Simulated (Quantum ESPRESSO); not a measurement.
# Carriers in BAs, part 2 of 5

How do electrons and holes move in BAs? Find the band edges, their curvature and the transport coefficients against doping.

Quantum ESPRESSO 7.5; DFT LDA, scalar-relativistic, plane waves, GBRV ultrasoft pseudopotentials.

So far. Step 2 (A first look on a coarse mesh): The cell starts stretched (-5.9 GPa), and the mesh shows a gap of 1.08 eV.

### 3. Relaxing the structure

Band edges move by tens of meV for each per cent of volume, so cell and ions are relaxed before anything is read from the bands.

relax.in

```
&CONTROL
  calculation   = 'vc-relax'
  prefix        = 'x'
  outdir        = './tmp'
  pseudo_dir    = './pseudo'
  tprnfor       = .true.
  tstress       = .true.
  forc_conv_thr = 2.0d-05
  etot_conv_thr = 1.0d-07
  nstep         = 40
/
&SYSTEM
  ibrav       = 0
  nat         = 4
  ntyp        = 2
  ecutwfc     = 40.0
  ecutrho     = 240.0
  occupations = 'fixed'
  nbnd        = 10
/
&ELECTRONS
  conv_thr         = 1.0d-11
  mixing_beta      = 0.7
  electron_maxstep = 100
/
&IONS
/
&CELL
  press_conv_thr = 0.1
/
ATOMIC_SPECIES
 B      10.8100  B.upf
 As     74.9216  As.upf
CELL_PARAMETERS angstrom
     3.390934006    0.000000000    0.000000000
    -1.695467003    2.936634992    0.000000000
     0.000000000    0.000000000    5.609546000
ATOMIC_POSITIONS crystal
 B      0.333333333   0.666666667   0.374676000
 B      0.666666667   0.333333333   0.874676000
 As     0.333333333   0.666666667   0.000323000
 As     0.666666667   0.333333333   0.500323000
K_POINTS automatic
 9 9 4 0 0 0
```

The run is started by

```console
$ OMP_NUM_THREADS=1 mpirun -n 4 pw.x -nk 4 -in relax.in > relax.out
```

The program printed:

```text
[banner, memory and clock lines left out]
Program PWSCF v.7.5

     Message from routine setup:
     using ibrav=0 with symmetry is DISCOURAGED, use correct ibrav instead

     G-vector sticks info

     bravais-lattice index     =            0
     lattice parameter (alat)  =       6.4079  a.u.
     unit-cell volume          =     376.9586 (a.u.)^3
     number of atoms/cell      =            4
     number of atomic types    =            2
     number of electrons       =        16.00
     number of Kohn-Sham states=           10
     kinetic-energy cutoff     =      40.0000  Ry
     charge density cutoff     =     240.0000  Ry
     scf convergence threshold =      1.0E-11
     mixing beta               =       0.7000
     number of iterations used =            8  plain     mixing
     energy convergence thresh.=      1.0E-07
     force convergence thresh. =      2.0E-05
     press convergence thresh. =      1.0E-01
     Exchange-correlation= SLA  PZ   NOGX NOGC
                           (   1   1   0   0   0   0   0)
     nstep                     =           40

     celldm(1)=   6.407937  celldm(2)=   0.000000  celldm(3)=   0.000000
     celldm(4)=   0.000000  celldm(5)=   0.000000  celldm(6)=   0.000000

     crystal axes: (cart. coord. in units of alat)
               a(1) = (   1.000000   0.000000   0.000000 )
               a(2) = (  -0.500000   0.866025   0.000000 )
               a(3) = (   0.000000   0.000000   1.654278 )

     reciprocal axes: (cart. coord. in units 2 pi/alat)
               b(1) = (  1.000000  0.577350 -0.000000 )
               b(2) = (  0.000000  1.154701  0.000000 )
               b(3) = (  0.000000 -0.000000  0.604493 )

     PseudoPot. # 1 for B  read from file:
     ./pseudo/B.upf
     Pseudo is Ultrasoft + core correction, Zval =  3.0
     Using radial grid of  781 points,  4 beta functions with:
                l(1) =   0
                l(2) =   0
                l(3) =   1
                l(4) =   1
     Q(r) pseudized with  8 coefficients,  rinner =    1.100   1.100   1.100

     PseudoPot. # 2 for As read from file:
     ./pseudo/As.upf
     Pseudo is Ultrasoft + core correction, Zval =  5.0
     Using radial grid of  875 points,  6 beta functions with:
                l(1) =   0
                l(2) =   0
                l(3) =   1
                l(4) =   1
                l(5) =   2
                l(6) =   2
     Q(r) pseudized with  8 coefficients,  rinner =    1.300   1.300   1.300
                                                       1.300   1.300

     atomic species   valence    mass     pseudopotential
     B                 3.00    10.81000     B ( 1.00)
     As                5.00    74.92160     As( 1.00)

     12 Sym. Ops. (no inversion) found ( 6 have fractional translation)

   Cartesian axes

     site n.     atom                  positions (alat units)
         1        B      tau(   1) = (  -0.0000000   0.5773503   0.6198181  )
         2        B      tau(   2) = (   0.5000000   0.2886751   1.4469569  )
         3        As     tau(   3) = (  -0.0000000   0.5773503   0.0005343  )
         4        As     tau(   4) = (   0.5000000   0.2886751   0.8276731  )

     number of k points=    36
                       cart. coord. in units 2pi/alat
        k(    1) = (   0.0000000   0.0000000   0.0000000), wk =   0.0061728
        k(    2) = (   0.0000000   0.0000000   0.1511234), wk =   0.0123457
        k(    3) = (   0.0000000   0.0000000  -0.3022467), wk =   0.0061728
        k(    4) = (   0.0000000   0.1283001   0.0000000), wk =   0.0370370
        k(    5) = (   0.0000000   0.1283001   0.1511234), wk =   0.0740741
        k(    6) = (   0.0000000   0.1283001  -0.3022467), wk =   0.0370370
        k(    7) = (   0.0000000   0.2566001   0.0000000), wk =   0.0370370
        k(    8) = (   0.0000000   0.2566001   0.1511234), wk =   0.0740741
        k(    9) = (   0.0000000   0.2566001  -0.3022467), wk =   0.0370370
        k(   10) = (   0.0000000   0.3849002   0.0000000), wk =   0.0370370
        k(   11) = (   0.0000000   0.3849002   0.1511234), wk =   0.0740741
        k(   12) = (   0.0000000   0.3849002  -0.3022467), wk =   0.0370370
        k(   13) = (   0.0000000   0.5132002   0.0000000), wk =   0.0370370
        k(   14) = (   0.0000000   0.5132002   0.1511234), wk =   0.0740741
        k(   15) = (   0.0000000   0.5132002  -0.3022467), wk =   0.0370370
        k(   16) = (   0.1111111   0.1924501   0.0000000), wk =   0.0370370
[...]
Dense  grid:    23669 G-vectors     FFT dimensions: (  32,  32,  54)

     Smooth grid:    12853 G-vectors     FFT dimensions: (  25,  25,  48)

     Initial potential from superposition of free atoms

     starting charge      15.9991, renormalised to      16.0000
     Starting wfcs are   16 randomized atomic wfcs

     per-process dynamical memory:    26.0 Mb

     Self-consistent Calculation

     iteration #  1     ecut=    40.00 Ry     beta= 0.70
     Davidson diagonalization with overlap
     ethr =  1.00E-02,  avg # of iterations =  2.1

     total energy              =     -92.30226694 Ry
     estimated scf accuracy    <       0.26744581 Ry

     iteration #  2     ecut=    40.00 Ry     beta= 0.70
     Davidson diagonalization with overlap
     ethr =  1.67E-03,  avg # of iterations =  2.4

     total energy              =     -92.37001082 Ry
     estimated scf accuracy    <       0.05828667 Ry

     iteration #  3     ecut=    40.00 Ry     beta= 0.70
     Davidson diagonalization with overlap
     ethr =  3.64E-04,  avg # of iterations =  2.4

     total energy              =     -92.37709812 Ry
     estimated scf accuracy    <       0.00178739 Ry

     iteration #  4     ecut=    40.00 Ry     beta= 0.70
     Davidson diagonalization with overlap
     c_bands:  1 eigenvalues not converged
     ethr =  1.12E-05,  avg # of iterations =  7.5

     total energy              =     -92.37838389 Ry
     estimated scf accuracy    <       0.00185421 Ry

     iteration #  5     ecut=    40.00 Ry     beta= 0.70
     Davidson diagonalization with overlap
     ethr =  1.12E-05,  avg # of iterations =  2.3

     total energy              =     -92.37890871 Ry
     estimated scf accuracy    <       0.00010485 Ry

     iteration #  6     ecut=    40.00 Ry     beta= 0.70
     Davidson diagonalization with overlap
     ethr =  6.55E-07,  avg # of iterations =  3.2

     total energy              =     -92.37891646 Ry
     estimated scf accuracy    <       0.00000975 Ry

     iteration #  7     ecut=    40.00 Ry     beta= 0.70
     Davidson diagonalization with overlap
     ethr =  6.09E-08,  avg # of iterations =  4.7

[...]
Using radial grid of  781 points,  4 beta functions with:
                l(1) =   0
                l(2) =   0
                l(3) =   1
                l(4) =   1
     Q(r) pseudized with  8 coefficients,  rinner =    1.100   1.100   1.100

     PseudoPot. # 2 for As read from file:
     ./pseudo/As.upf
     Pseudo is Ultrasoft + core correction, Zval =  5.0
     Using radial grid of  875 points,  6 beta functions with:
                l(1) =   0
                l(2) =   0
                l(3) =   1
                l(4) =   1
                l(5) =   2
                l(6) =   2
     Q(r) pseudized with  8 coefficients,  rinner =    1.300   1.300   1.300
[...]
atomic species   valence    mass     pseudopotential
     B                 3.00    10.81000     B ( 1.00)
     As                5.00    74.92160     As( 1.00)

     12 Sym. Ops. (no inversion) found ( 6 have fractional translation)

   Cartesian axes

     site n.     atom                  positions (alat units)
         1        B      tau(   1) = (  -0.0000000   0.5687844   0.6109811  )
         2        B      tau(   2) = (   0.4925817   0.2843922   1.4266048  )
         3        As     tau(   3) = (  -0.0000000   0.5687844   0.0007351  )
         4        As     tau(   4) = (   0.4925817   0.2843922   0.8163588  )

     number of k points=    36
                       cart. coord. in units 2pi/alat
[...]
k(   29) = (   0.2255689   0.3906968   0.1532569), wk =   0.0740741
        k(   30) = (   0.2255689   0.3906968  -0.3065139), wk =   0.0370370
        k(   31) = (   0.2255689   0.5209290  -0.0000000), wk =   0.0740741
        k(   32) = (   0.2255689   0.5209290   0.1532569), wk =   0.1481481
        k(   33) = (   0.2255689   0.5209290  -0.3065139), wk =   0.0740741
        k(   34) = (   0.3383533   0.5860452  -0.0000000), wk =   0.0123457
        k(   35) = (   0.3383533   0.5860452   0.1532569), wk =   0.0246914
        k(   36) = (   0.3383533   0.5860452  -0.3065139), wk =   0.0123457

     Dense  grid:    22647 G-vectors     FFT dimensions: (  32,  32,  54)

     Smooth grid:    12325 G-vectors     FFT dimensions: (  25,  25,  48)

     Initial potential from superposition of free atoms

     starting charge      15.9991, renormalised to      16.0000
     Starting wfcs are   16 randomized atomic wfcs

     per-process dynamical memory:    44.0 Mb

     Self-consistent Calculation

[...]
c_bands:  1 eigenvalues not converged
[...]
total energy              =     -92.38223591 Ry
[...]
iteration #  6     ecut=    40.00 Ry     beta= 0.70
     Davidson diagonalization with overlap
     ethr =  1.06E-08,  avg # of iterations =  8.5

     total energy              =     -92.38224119 Ry
     estimated scf accuracy    <       0.00000438 Ry

     iteration #  7     ecut=    40.00 Ry     beta= 0.70
     Davidson diagonalization with overlap
     ethr =  1.06E-08,  avg # of iterations =  2.0

     total energy              =     -92.38224105 Ry
     estimated scf accuracy    <       0.00000090 Ry

     iteration #  8     ecut=    40.00 Ry     beta= 0.70
     Davidson diagonalization with overlap
     ethr =  5.62E-09,  avg # of iterations =  2.6

     total energy              =     -92.38224129 Ry
     estimated scf accuracy    <          9.2E-10 Ry

     iteration #  9     ecut=    40.00 Ry     beta= 0.70
     Davidson diagonalization with overlap
     ethr =  5.74E-12,  avg # of iterations =  8.8

     total energy              =     -92.38224131 Ry
     estimated scf accuracy    <          9.8E-09 Ry

     iteration # 10     ecut=    40.00 Ry     beta= 0.70
     Davidson diagonalization with overlap
     ethr =  5.74E-12,  avg # of iterations =  3.6

     total energy              =     -92.38224131 Ry
     estimated scf accuracy    <          1.8E-11 Ry

     iteration # 11     ecut=    40.00 Ry     beta= 0.70
     Davidson diagonalization with overlap
     ethr =  1.14E-13,  avg # of iterations =  5.3

     total energy              =     -92.38224131 Ry
     estimated scf accuracy    <          3.2E-12 Ry

     iteration # 12     ecut=    40.00 Ry     beta= 0.70
     Davidson diagonalization with overlap
     ethr =  1.00E-13,  avg # of iterations =  1.1

     total energy              =     -92.38224131 Ry
     estimated scf accuracy    <          6.3E-13 Ry

     iteration # 13     ecut=    40.00 Ry     beta= 0.70
     Davidson diagonalization with overlap
     ethr =  1.00E-13,  avg # of iterations =  1.0

     End of self-consistent calculation

[...]
k =-0.0000-0.0000 0.1533 (  1551 PWs)   bands (ev):

[...]
k = 0.0000 0.5209 0.1533 (  1537 PWs)   bands (ev):

[...]
k = 0.1128 0.1953 0.1533 (  1553 PWs)   bands (ev):

[...]
k = 0.1128 0.3256 0.1533 (  1544 PWs)   bands (ev):

[...]
k = 0.1128 0.4558 0.1533 (  1537 PWs)   bands (ev):

[...]
k = 0.1128 0.5860-0.0000 (  1534 PWs)   bands (ev):

[...]
k = 0.1128 0.5860 0.1533 (  1535 PWs)   bands (ev):

[...]
k = 0.1128 0.5860-0.3065 (  1526 PWs)   bands (ev):

[...]
k = 0.2256 0.3907-0.0000 (  1538 PWs)   bands (ev):

[...]
k = 0.2256 0.3907 0.1533 (  1546 PWs)   bands (ev):

    -4.6455  -3.1224   0.7498   2.3594   3.3568   3.4973   4.9754   6.3051
    11.8491  12.1419

          k = 0.2256 0.3907-0.3065 (  1540 PWs)   bands (ev):

    -3.9979  -3.9979   1.3771   1.3771   3.9886   3.9886   5.4835   5.4835
    12.0169  12.0169

          k = 0.2256 0.5209-0.0000 (  1534 PWs)   bands (ev):

    -3.9190  -2.6744   0.6509   1.8684   2.3392   3.1866   4.7574   4.8437
    10.5534  13.4979

          k = 0.2256 0.5209 0.1533 (  1532 PWs)   bands (ev):

    -3.7323  -2.8104   0.2877   1.2420   2.5429   4.1593   4.3326   5.6320
    11.4786  12.5598

          k = 0.2256 0.5209-0.3065 (  1528 PWs)   bands (ev):

    -3.2583  -3.2583   0.4081   0.4081   3.2566   3.2566   5.8489   5.8489
    11.5954  11.5954

          k = 0.3384 0.5860-0.0000 (  1524 PWs)   bands (ev):

    -3.1334  -3.1334   1.3657   1.3657   1.6124   3.9518   3.9518   4.1931
    10.0481  15.1034

          k = 0.3384 0.5860 0.1533 (  1518 PWs)   bands (ev):

    -3.0461  -3.0461   0.7422   0.7422   1.8695   3.6031   4.9764   4.9764
    11.1737  13.1630

          k = 0.3384 0.5860-0.3065 (  1524 PWs)   bands (ev):

    -2.9474  -2.9474   0.2836   0.2836   2.5994   2.5994   5.9977   5.9977
    11.6369  11.6369

     highest occupied, lowest unoccupied level (ev):     8.8747    9.9573

!    total energy              =     -92.38224131 Ry
     estimated scf accuracy    <          4.4E-15 Ry

     The total energy is the sum of the following terms:
     one-electron contribution =      13.52250004 Ry
     hartree contribution      =       2.50502081 Ry
     xc contribution           =     -68.33300389 Ry
     ewald contribution        =     -40.07675827 Ry

     convergence has been achieved in  13 iterations

     Forces acting on atoms (cartesian axes, Ry/au):

     atom    1 type  1   force =    -0.00000000   -0.00000000    0.00000048
     atom    2 type  1   force =    -0.00000000    0.00000000    0.00000048
     atom    3 type  2   force =    -0.00000000   -0.00000000   -0.00000048
     atom    4 type  2   force =    -0.00000000   -0.00000000   -0.00000048

     Total force =     0.000001     Total SCF correction =     0.000000

     Computing stress (Cartesian axis) and pressure

          total   stress  (Ry/bohr**3)                   (kbar)     P=       -0.14
  -0.00000099   0.00000000   0.00000000           -0.15        0.00        0.00
   0.00000000  -0.00000099   0.00000000            0.00       -0.15        0.00
  -0.00000000  -0.00000000  -0.00000084           -0.00       -0.00       -0.12

     XML data file, charge density, pseudopotentials, collected wavefunctions
```

Run time: 21 s. Hardware: 4 MPI ranks of Arm Neoverse V2, shared host; peak memory 0.08 GiB; 82 s of CPU time.

The steps of the relaxation:

```
step  energy less that of the first step (eV)  largest force (eV/Å)  volume (Å³)
   1                                   0.0000                0.0065        55.86
   2                                  -0.0416                0.0153        54.19
   3                                  -0.0460                0.0103        53.41
   4                                  -0.0460                0.0048        53.46
   5                                  -0.0460                0.0019        53.46
   6                                  -0.0460                0.0000        53.46
   7                                  -0.0451                0.0000        53.46
```

```
conventional cell, symmetrised  before  after  change
                         a (Å)   3.391  3.341  -1.5 %
                         b (Å)   3.391  3.341  -1.5 %
                         c (Å)   5.610  5.531  -1.4 %
              volume (Å³/atom)   13.96  13.36  -4.3 %
```

The relaxed structure:

```xyz
4
Lattice="3.3406 0.0000 0.0000 -1.6703 2.8931 0.0000 0.0000 0.0000 5.5315" Properties=species:S:1:pos:R:3 pbc="T T T"
B     0.0000    1.9287    2.0718
B     1.6703    0.9644    4.8375
As    0.0000    1.9287    0.0025
As    1.6703    0.9644    2.7682
```

Numbers from this step:

| Item | Value |
| --- | --- |
| free energy | -1256.9244 eV |
| energy per atom | -314.2311 eV |
| volume per atom | 13.36 Å³ |
| pressure | -0.01400 GPa |
| gap on the ground-state mesh | 1.083 eV |

The relaxation ends with a largest force of 1.2e-5 eV/Å.

(Continued in part 3 of 5.)

[Launcher and loader lines and one remark on files are left out of these logs.]

[Logs are printed without paths, hosts, clocks, repeated set-up lines and the standing remarks that a program may print on its own settings, such as how far it seeks lower states.]

[Hosts, paths, dates, database ids (printed as entryN), source tags and the programs' standing remarks are cut or masked in the printed files.]
